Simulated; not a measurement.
Entries from a set of simulations; values are calculated unless marked as measured.

```
Be3N2 (R3m): phonons and vibrational spectra
1.0
     1.41755    0.81842    4.85233
    -1.41755    0.81842    4.85233
     0.00000   -1.63684    4.85233
Be N
3 2
Direct
  0.85891 0.85891 0.85891
  0.31765 0.31765 0.31765
  0.08889 0.08889 0.08889
  0.20418 0.20418 0.20418
  0.70847 0.70847 0.70847
# method: DFT PBEsol, scalar-relativistic, plane waves, PAW
# program: unnamed code
# settings of one run: cutoff 420 eV, 9×9×9 k-mesh, 3×3×3 q-mesh, fixed occupations
# cost: 4 runs, 7.8 min in all on 4 threads of Arm Neoverse V2, shared host (the runs of this entry)
# notes: The program’s warnings: phonon interpolation lacks quadrupole term. The program warns that the interpolation holds no quadrupole term, so branches close to Γ can be off in this crystal. With the macroscopic field of the longitudinal modes the top of the zone-centre spectrum lies at 1103 cm⁻¹, against 938 cm⁻¹ without it. Averaged over orientations, the strongest Raman line at 532 nm and 300 K is at 402 cm⁻¹, among the modes without the field; their longitudinal partners can be Raman active too. The q mesh stands for a supercell only 8.5 Å across, so branches between the solved wavevectors are rough. [rest of the remark cut]
# space group after relaxation (within 0.01 Å): R3m
# volume per atom: 6.76 Å³
# gap on the k-mesh: 2.85 eV
# highest optical mode at the zone centre (no LO-TO term): 938 cm⁻¹
# top of the zone-centre spectrum with the field: 1103 cm⁻¹
# lowest optical zone-centre mode: 355 cm⁻¹
# mean high-frequency dielectric constant: 4.80
# mean static dielectric constant: 13.1
# largest Born charge (third of the trace): -2.74 e
# lowest mode on the q mesh (acoustic modes at Γ apart): 160 cm⁻¹
# highest frequency on the path or at a solved wavevector: 1114 cm⁻¹
# zero-point energy per atom: 114 meV
# heat capacity at 300 K: 13.1 J/(mol atoms K)
# vibrational entropy at 300 K: 7.70 J/(mol atoms K)
# Debye temperature (second moment): 1215 K
# imaginary modes on the 3×3×3 q mesh: none
```

[Logs are printed without paths, hosts, clocks, repeated set-up lines and the standing remarks that a program may print on its own settings, such as how far it seeks lower states.]

[Hosts, paths, dates, database ids (printed as entryN), source tags and the programs' standing remarks are cut or masked in the printed files.]
